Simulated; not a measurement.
# Which site? a vacancy of Ge in amorphous Si0.9Ge0.1 (122 atoms): runs compared

At which site of amorphous Si0.9Ge0.1 (122 atoms) does a vacancy of Ge cost least, and what about the site decides it?

Computed with an electronic-structure code: Kohn-Sham DFT, PBE, PAW (set soft_2), plane waves.

### 1. The cell as built

The cell holds 122 atoms: 110 Si and 12 Ge. Cell: a = 13.617 Å, b = 13.617 Å, c = 13.617 Å, α = 90.0°, β = 90.0°, γ = 90.0°. 122 atoms (110 Si, 12 Ge) placed at random at 2.6 g/cm³, melted at 3500 K for 10 ps at fixed volume with the Tersoff potential (Tersoff, Phys. Rev. B 39, 5566 (1989)). Quenched from 3100 K to 500 K at 200 K/ps and fixed volume, annealed at 1200 K for 50 ps, held 5 ps.

What the set-up can't give: The quench rate of 200 K/ps is many orders above laboratory rates, so the cell is likely richer in defects and strain than a real sample. The starting topology of bonds comes from the classical model, and needn't be the one that DFT or experiment would give. Sampling is at Γ alone, for a cell whose shortest periodic width is 14 Å.

### 2. The reference run

The reference is a single point at the end of the relaxation.

Every defect cell starts from the geometry of this run and is relaxed in the fixed cell.

Its input, with most atom lines left out:

```yaml
crystal:
  lattice:
    - [13.6169, 0.0, 0.0]
    - [0.0, 13.6169, 0.0]
    - [0.0, 0.0, 13.6169]
  atoms:
    - { symbol: Si, position: [0.57583, 0.52487, 0.05863] }
    - { symbol: Si, position: [0.95258, 0.31834, 0.26225] }
    - { symbol: Si, position: [0.50591, 0.74149, 0.50028] }
    - { symbol: Si, position: [0.2655, 0.77112, 0.63932] }
    - { symbol: Si, position: [0.65782, 0.43039, 0.62908] }
    - { symbol: Si, position: [0.63376, 0.91023, 0.31968] }
    - { symbol: Si, position: [0.15197, 0.65932, 0.28471] }
    [... atom lines 8 to 122 left out ...]
kpoints:
  mp_grid: { grid: [1, 1, 1] }
hamiltonian:
  xc: pbe
scf:
  occupations: { method: fermi_dirac, width: 0.025 }
output:
  forces: true
  stress: true
  populations: true
  dos:
    method: { smearing: { sigma: 0.08 } }
    de: 0.1
    projected: { site_lists: { Ge: [Ge], Si: [Si] } }
  eigenvalues: true
  write_density: true
  write_potential: true
  volumetric_format: npy
  elf: true
```

```
free energy per atom   : -995.4619 eV/atom
r.m.s. force component : 0.00595 eV/Å
pressure               : -0.1743 GPa
```

Filled and empty levels are parted by 0.203 eV (at Γ alone); a semilocal functional tends to put such gaps too low. In a disordered cell it changes from sample to sample, and tail or defect levels can set it.

### 3. The runs

Each row is one run, on 8 threads of Arm Neoverse V1, shared host. The free energy is the program's total, comparable only between runs with the same functional, potentials and atoms.

```tsv
run	atoms	outcome	ionic steps, all passes	free energy (eV)	time	host memory (GiB)
Single point at the start	122	converged	-	-121437.727	21 s	3.2
Relaxation	122	converged	20	-121446.354	4.1 min	3.2
Single point at the relaxed geometry	122	converged	-	-121446.354	31 s	3.2
Vacancy of Ge, site Ge117	121	converged	18	-117151.918	5.5 min	3.2
Vacancy of Ge, site Ge121	121	converged	9	-117152.152	2.7 min	3.2
Vacancy of Ge, site Ge119	121	converged	16	-117152.300	4.7 min	3.2
Vacancy of Ge, site Ge122	121	converged	8	-117151.043	2.4 min	3.2
Vacancy of Ge, site Ge113	121	converged	15	-117149.605	4.4 min	3.2
Vacancy of Ge, site Ge116	121	converged	6	-117150.520	1.8 min	3.2
```

The surroundings of site Ge119, the cheapest one, after relaxation: 14 atoms, nearest first, with positions taken from that point. Atoms keep their numbers of the cell before the removal, where the removed atom was number 119.

```tsv
atom	x	y	z	distance (Å)	bonds
Si15	-0.86	-0.51	-0.29	1.04	3
Ge118	1.26	-1.05	-1.50	2.22	4
Si36	-1.37	1.56	-1.43	2.52	5
Si87	1.28	-0.27	2.35	2.69	4
Si101	0.66	2.75	-1.24	3.09	4
Si94	0.26	1.85	2.54	3.15	4
Si110	-1.51	-2.17	-1.88	3.24	5
Ge116	3.05	0.82	1.05	3.33	4
Si93	1.78	2.96	0.88	3.56	5
Si46	3.38	0.10	-1.23	3.60	4
Si39	-3.16	1.76	0.04	3.62	4
Si56	-1.94	2.52	1.93	3.72	4
Ge114	-0.01	-2.21	3.05	3.76	4
Si16	0.72	-3.38	-1.66	3.84	4
```

The column of bonds counts only the pairs Si-Si within 2.88 Å, Si-Ge within 2.93 Å, Ge-Ge within 2.93 Å; other neighbours, such as metal atoms beside each other in a compound, aren't counted, and periodic images can show an atom twice.

### 4. The sites compared

All these cells hold the same atoms, so their energies can be compared with no chemical potential.

```tsv
site	neighbours	mean distance (Å)	atoms within 6 Å	energy over the best site (eV)	before relaxation (eV)	gain on relaxing (eV)
Ge119	Si3Ge	2.52	42	0.00	1.15	2.13
Ge121	Si5	2.57	38	0.15	0.00	0.83
Ge117	Si4	2.47	41	0.38	1.43	2.02
Ge122	Si4	2.44	43	1.26	2.08	1.79
Ge116	Si4	2.47	44	1.78	1.63	0.82
Ge113	Si4	2.43	39	2.70	3.01	1.29
```

Neighbours are those of the relaxed host within 2.93 Å (Si-Ge), 2.93 Å (Ge-Ge); other pairs aren't counted.

### 5. What came out

The cheapest site is Ge119 (4 neighbours, Si3Ge); the dearest, Ge113 (4 neighbours, Si4), costs 2.7 eV more. By coordination the energies over the best site are 0.00 to 2.70 eV with 4 neighbours and 0.15 eV with 5 neighbours. The chemistry differs between sites, which can decide the order more than coordination does: at Ge119 Si moved to within 1.0 Å of the empty place. At Ge119 (largest move 1.5 Å) other atoms changed place, so the end state is more than the plain defect. Relaxation changes the order: the best site before relaxing was Ge121.

**Limits.** Defects are neutral and interact with their images. The defect cells ran without spin polarisation, so cut bonds can't carry moments. In a disordered cell the relaxation can also rearrange atoms far from the site. Only 6 of the 12 Ge sites were tried; unless symmetry makes the others alike to these, a cheaper one may exist.

The DFT runs together took 26 min of wall time.

[Logs are printed without paths, hosts, clocks, repeated set-up lines and the standing remarks that a program may print on its own settings, such as how far it seeks lower states.]

[Hosts, paths, dates, database ids (printed as entryN), source tags and the programs' standing remarks are cut or masked in the printed files.]
